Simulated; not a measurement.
# V_O (0) in a 36-atom cell of SnO2 (P4_2/mnm), part 2 of 2

Wanted: the geometry of V_O at charge 0 in SnO2 (P4_2/mnm), and the states that it brings. We take a cell of 36 host atoms with 1 O taken out.

Plane-wave PAW DFT, r2SCAN; relaxation and single points of a defect supercell.

So far: The starting structure; Relaxation, r2SCAN.

## 3. Single point on the relaxed structure

Level of this step: plane-wave PAW DFT, r2SCAN; single point of a neutral defect supercell on the structure relaxed with r2SCAN; PAW set soft_1.

Defect states can disperse in a cell of this size, so the energy is taken again at a 2×2×2 shifted mesh, on the relaxed structure. This run also reports how far each state near the gap is spread.

The sampling is now a 2×2×2 shifted mesh.

Input file q0.point/input.yaml:

```yaml
crystal:
  checkpoint: "../q0.relax.run"
  host: checkpoint
basis:
  ecutwfc: 500
  xc_grid: 2
hamiltonian:
  xc: r2scan
  pseudopotentials: { kind: paw, paw: { folder: soft_1 } }
kpoints:
  mp_grid: { grid: [2, 2, 2], shift: [0.5, 0.5, 0.5] }
scf:
  occupations: { method: fermi_dirac, width: 0.01 }
  max_iter: 100
output:
  forces: true
  eigenvalues: true
  charged_corrections:
    epsilon: [4.6, 4.6, 4.91]
    static_epsilon: [13.48, 13.48, 10.42]
    defect_position: [0.5, 0.694057, 0.5]
  eigenstates: { localisation: true }
  populations: true
  band_densities: [{ bands: [v1, v1] }, { bands: [c1, c1] }]
  write_density: true
  write_potential: true
  volumetric_format: npy
checkpoint:
  read: "../q0.relax.run"
  write: "../q0.point.run"
  compress: false
  write_wavefunctions: false
  write_every: 100000
```

The run is started by

```console
dft run input.yaml --threads 4 --pin off --max-ram 7536MiB --backend cpu --events-out ev --progress --plain --runs-dir out
```

Numbers of over 12 decimals in the logs are rounded to 6 here.

Log:

```text
[...]
crystal.checkpoint: the structure is that of <dir>, a `relax` run, at its step 5: its result, under r2scan at a charge of 0 e; 35 atoms read, 0 with a starting moment; crystal.structure_sha256 for this input is
[...]
Crystal: 35 atoms, lattice volume = 434.708 Å³
Basis set: ecut = 500 eV, 11099 PW (Γ), exchange–correlation on 100×100×144 points (8 copies of the dense FFT grid, shifted against one another)
Bands: 188, of which v1, the nominal top of the filled ones, is band 153 counted from 1 (152 counted from 0)
Symmetry: 1 space group operations
[...]
k-points: 4 of 8 (time reversal used)
[...]
Stability of the state it starts from, as read at its close in the unpolarized treatment: not read negative (Ritz values of 1 − χ₀K, real part plus size of imaginary part, from 1.0 to 1.2, by its mixing steps under no symmetry)
[...]
SCF iter   6: F=-85544.806742 eV  HF=-85544.806742 eV  |F-HF|=1.40e-9  |Δ(HF+E_count)|=   6.89e-8  Δρ=2.69e-6  dr2=2.29e-8  dr2_τ=2.00e-9  ethr=3.27e-11  ⟨swp⟩=8.0  Hψ=5093  notcnv=0
SCF 1 converged in 6 iterations: F = -85544.806742 eV  dr2 = 2.29e-8
[...]
SCF converged after 6 iterations
Free energy (F): -85544.806742 eV
[...]
Internal energy: -85544.806742 eV  (E = F + TS)
E sigma→0 (E₀):  -85544.806742 eV
Fermi energy:    11.060032 eV
[...]
--- Forces (eV/Å), atoms counted from 1 ---
  atom   1  Sn    -0.00729066    -0.00939147     0.01133404
  atom   2  Sn    -0.00606025    -0.00387852     0.01169639
  [... 11 atoms left out ...]
  atom  14  Sn     0.01154810    -0.00611204    -0.00219053
  [... 1 atom left out ...]
  atom  16  Sn     0.00348067     0.02964914     0.00424063
  [... 1 atom left out ...]
  atom  18  O     -0.01845913    -0.03719647    -0.00159831
  [... 1 atom left out ...]
  atom  20  O     -0.01156573     0.01370803    -0.00837495
  atom  21  O      0.02779657     0.00885742    -0.02562172
  [... 1 atom left out ...]
  atom  23  O      0.00705727     0.01824638    -0.00158967
  [... 3 atoms left out ...]
  atom  27  Sn    -0.00733017     0.00067772    -0.00954910
  [... 4 atoms left out ...]
  atom  32  O     -0.00074086     0.00542169     0.03221836
  [... 1 atom left out ...]
  atom  34  O     -0.00470126    -0.01043046     0.00257680
  atom  35  O      0.02256316    -0.00372164    -0.00716959
  max |Σ_I F_I| component: 6.24e-3 eV/Å
--- Band table (eV) ---
[...]
[... further k-points left out ...]
--- Löwdin populations: 35 sites ---
  site symbol       q [e]
     0     Sn     12.1518
     1     Sn     12.1507
  [... 11 atoms left out ...]
    13     Sn     12.4074
  [... 1 atom left out ...]
    15     Sn     12.4505
  [... 1 atom left out ...]
    17      O      6.8579
  [... 1 atom left out ...]
    19      O      6.8546
    20      O      6.8578
  [... 1 atom left out ...]
    22      O      6.8543
  [... 3 atoms left out ...]
    26     Sn     12.4573
  [... 4 atoms left out ...]
    31      O      6.8543
  [... 1 atom left out ...]
    33      O      6.8578
    34      O      6.8545
  spilling = 0.005069 (of n_electrons = 306.000000)
--- Band densities, each state counted as filled ---
  window                                       electrons  max residual (eV)  cut levels
  bands: [v1, v1]                               2.000000             1.7e-9           0
  bands: [c1, c1]                               2.000000             1.3e-4           0
```

Wall time 25 s (4 threads of Arm Neoverse V2, shared host); peak memory 2.1 GiB; 99 s of CPU time.

Under r2SCAN at a 2×2×2 shifted mesh the largest force component on this structure is 0.04 eV/Å.

From eigenstates.tsv, first k-point; energies on the run's zero. The participation number counts the atoms that a state is spread over, of 35; bands count from 0.

| spin | band | energy (eV) | occupation | participation | largest share on | share |
| --- | --- | --- | --- | --- | --- | --- |
| both | 147 | 8.053 | 2.00 | 14.1 | O5 | 0.14 |
| both | 148 | 8.059 | 2.00 | 19.0 | O11 | 0.09 |
| both | 149 | 8.068 | 2.00 | 18.7 | O18 | 0.10 |
| both | 150 | 8.235 | 2.00 | 20.4 | O34 | 0.08 |
| both | 151 | 8.446 | 2.00 | 22.0 | O8 | 0.06 |
| both | 152 | 9.937 | 2.00 | 12.2 | Sn27 | 0.15 |
| both | 153 | 12.185 | 0.00 | 22.0 | Sn16 | 0.12 |
| both | 154 | 12.590 | 0.00 | 10.7 | Sn27 | 0.23 |
| both | 155 | 13.166 | 0.00 | 19.9 | Sn16 | 0.14 |
| both | 156 | 14.013 | 0.00 | 29.0 | Sn13 | 0.07 |
| both | 157 | 14.365 | 0.00 | 27.9 | Sn1 | 0.07 |

Under r2SCAN at the first k-point of a 2×2×2 shifted mesh, the highest filled state is spread over 12 of 35 atoms, and the lowest empty one, 2.25 eV above it, is spread over 22 of 35 atoms.

Löwdin populations of the atoms near the centre, and their excess over far atoms of the same element, which can also hold differences between inequivalent host sites (the log counts sites from 0):

```
atom  distance from the centre (Å)  electrons  excess
Sn27                          2.00     12.457   0.306
Sn14                          2.00     12.407   0.256
Sn16                          2.01     12.450   0.299
 O18                          2.66      6.858  -0.005
 O23                          2.88      6.854  -0.008
 O20                          2.88      6.855  -0.008
 O32                          2.88      6.854  -0.008
 O35                          2.88      6.854  -0.008
```

Smooth density of the highest filled band in the bc plane at fractional x = 0.500, through the centre, with atoms of Sn and O within 0.45 Å of it.

Values in Å⁻³, 13 rows by 16 columns, each cell a mean:
```
0.00 0.00 0.00 0.00 0.00 0.00 0.00 0.00 0.00 0.00 0.01 0.01 0.00 0.00 0.00 0.00
0.00 0.00 0.00 0.00 0.00 0.00 0.00 0.00 0.00 0.00 0.02 0.04 0.01 0.00 0.00 0.00
0.00 0.00 0.00 0.00 0.01 0.00 0.00 0.00 0.00 0.00 0.04 0.07 0.01 0.00 0.00 0.00
0.00 0.00 0.00 0.00 0.00 0.00 0.00 0.01 0.01 0.01 0.01 0.01 0.00 0.00 0.00 0.00
0.00 0.00 0.00 0.00 0.00 0.00 0.00 0.01 0.01 0.02 0.05 0.04 0.02 0.01 0.00 0.00
0.01 0.01 0.01 0.02 0.01 0.05 0.02 0.01 0.05 0.09 0.11 0.09 0.07 0.05 0.03 0.01
0.02 0.01 0.03 0.08 0.12 0.29 0.11 0.01 0.05 0.10 0.11 0.10 0.09 0.07 0.03 0.01
0.01 0.00 0.01 0.01 0.00 0.01 0.01 0.01 0.03 0.07 0.10 0.08 0.05 0.04 0.02 0.01
0.00 0.00 0.00 0.00 0.00 0.00 0.00 0.01 0.01 0.02 0.04 0.03 0.01 0.00 0.00 0.00
0.00 0.00 0.00 0.00 0.00 0.00 0.00 0.00 0.00 0.01 0.01 0.01 0.00 0.00 0.00 0.00
0.00 0.00 0.00 0.00 0.01 0.01 0.00 0.00 0.00 0.00 0.04 0.07 0.01 0.00 0.00 0.00
0.00 0.00 0.00 0.00 0.00 0.00 0.00 0.00 0.00 0.00 0.01 0.03 0.01 0.00 0.00 0.00
0.00 0.00 0.00 0.00 0.00 0.00 0.00 0.00 0.00 0.00 0.00 0.00 0.00 0.00 0.00 0.00
```
Columns run along b (6.7 Å), rows up along c (9.6 Å). Atoms in or near the plane, at fractional coordinates: Sn at (0.00, 0.17), Sn at (0.50, 0.00), O at (0.31, 0.17), O at (0.70, 0.17), Sn at (0.99, 0.50), Sn at (0.51, 0.34), O at (0.30, 0.50), Sn at (0.00, 0.83), Sn at (0.51, 0.66), O at (0.31, 0.83), O at (0.70, 0.84).

Smooth density of the lowest empty band in the bc plane at fractional x = 0.500, through the centre, with atoms of Sn and O within 0.45 Å of it.

Ten steps, logarithmic in the rise over the least value, from '_' (-0.01 Å⁻³) to '@' (0.12 Å⁻³), each cell a mean:
```
==============++==----++++============
++++====------==++++++==============++
==++++==--++++==========**##**====++++
__==++==++####**--====**%%@@%%++==++--
--++++====****++--====++%%%%**====++==
++++++==--========++======++======++++
========----====++++++++++============
======----====++==--==******++========
========--====++++====**##**++++++++==
**++======++====++****####******####**
**++++++**%%%%++==**######****##%%##**
--++++++##@@@@##==++**********%%%%##--
++++++++##@@@@##==**####******%%%%##++
**++++==++****==++**######****########
++==============++++++####**********++
======----====++++::--**##**++========
========--====++++==++****++==========
++++++==------==++++++++====--======++
==++++====++++==========****++====++++
..==++==++####++--====**%%@@##++==++--
--==++====####++======++##%%##++==++==
++++++==--========++======++++====++++
========----==++++====++==============
============++++==__::==++============
```
Columns run along b (6.7 Å), rows up along c (9.6 Å). Atoms in or near the plane, at fractional coordinates: Sn at (0.00, 0.17), Sn at (0.50, 0.00), O at (0.31, 0.17), O at (0.70, 0.17), Sn at (0.99, 0.50), Sn at (0.51, 0.34), O at (0.30, 0.50), Sn at (0.00, 0.83), Sn at (0.51, 0.66), O at (0.31, 0.83), O at (0.70, 0.84).

Electrostatic potential energy in the bc plane at fractional x = 0.500, through the centre, with atoms of Sn and O within 0.45 Å of it. With pseudopotentials it is smooth inside the atoms' cores, unlike the true potential.

Ten even steps from '0' (-29 eV) to '9' (24 eV), each cell a mean:
```
6777776248624777776
3467776522236777753
4236632465563136523
9625300167750004428
8425300266651015426
2246754553355567632
5677776423325777765
7777876249833677777
6777876338833677776
3467776522225777653
4246522554567777424
9425200267777876339
8336300366677876427
2257755542346777532
5677776325424777765
7777876249933677777
6777876337624777776
3467776532236777753
4236521465563236523
9625300167750004428
8425400266651015426
2246765543355467632
5677776324325777765
7777775259823778777
```
Columns run along b (6.7 Å; values clipped at the 3rd and 97th percentile), rows up along c (9.6 Å). Atoms in or near the plane, at fractional coordinates: Sn at (0.00, 0.17), Sn at (0.50, 0.00), O at (0.31, 0.17), O at (0.70, 0.17), Sn at (0.99, 0.50), Sn at (0.51, 0.34), O at (0.30, 0.50), Sn at (0.00, 0.83), Sn at (0.51, 0.66), O at (0.31, 0.83), O at (0.70, 0.84).

From the caveats of place-levels on the r2SCAN run of this state at a 2×2×2 shifted mesh, each cut to its opening words:

- charge 0: its displacements don't fall off away from the defect: farther atoms stand 0.023 Å off the host's places

## 4. Results

| Property | Result |
| --- | --- |
| charge | 0 |
| total moment | none, the run has no spin polarisation |
| energy gained in the first finished relaxation of this state as set up | 0.71 eV, from the randomly displaced start |
| largest displacement from the ideal sites | 0.07 Å |
| atoms nearest to the centre | Sn 2.00, Sn 2.00, Sn 2.01, O 2.66, O 2.88, O 2.88, O 2.88, O 2.88, O 2.90, O 2.90, O 2.91, O 2.91 Å |
| highest filled state at the first k-point | spread over 12 of 35 atoms |
| lowest empty state at the first k-point | 2.25 eV above it, spread over 22 of 35 atoms |

What this shows: At charge 0 the cell relaxes by 0.71 eV from its start (a figure that depends in part on that start) in its first finished relaxation; after the last one (r2SCAN) atoms stand up to 0.07 Å from the ideal sites; at the first k-point the highest filled state is spread over 12 of 35 atoms and the lowest empty one lies 2.25 eV above it. place-levels (r2SCAN) holds charge 0 at 0 μB, and puts (+1/0) at 1.43 eV and (0/−1) at 2.02 eV (with band filling) above the valence top, with a gap of 1.80 eV. The energy fell by 0.711 eV from the randomly displaced start; against the sites as typed, Sn27 ends farthest off, by 0.07 Å, once the mean shift is taken out. Keep in mind: the images are only 6.7 Å apart; r2SCAN makes the gap too small and tends to spread out bound carriers; spin–orbit coupling, which can matter with heavy atoms, is left out.

[Logs are printed without paths, hosts, clocks, repeated set-up lines and the standing remarks that a program may print on its own settings, such as how far it seeks lower states.]

[Hosts, paths, dates, database ids (printed as entryN), source tags and the programs' standing remarks are cut or masked in the printed files.]

[A defect's name tells the site on which it was built; relaxed atoms can leave that site.]

[For some hosts the program warned that the k-mesh of the response run may be too coarse for force constants and the static dielectric constant; such warnings are not shown here.]
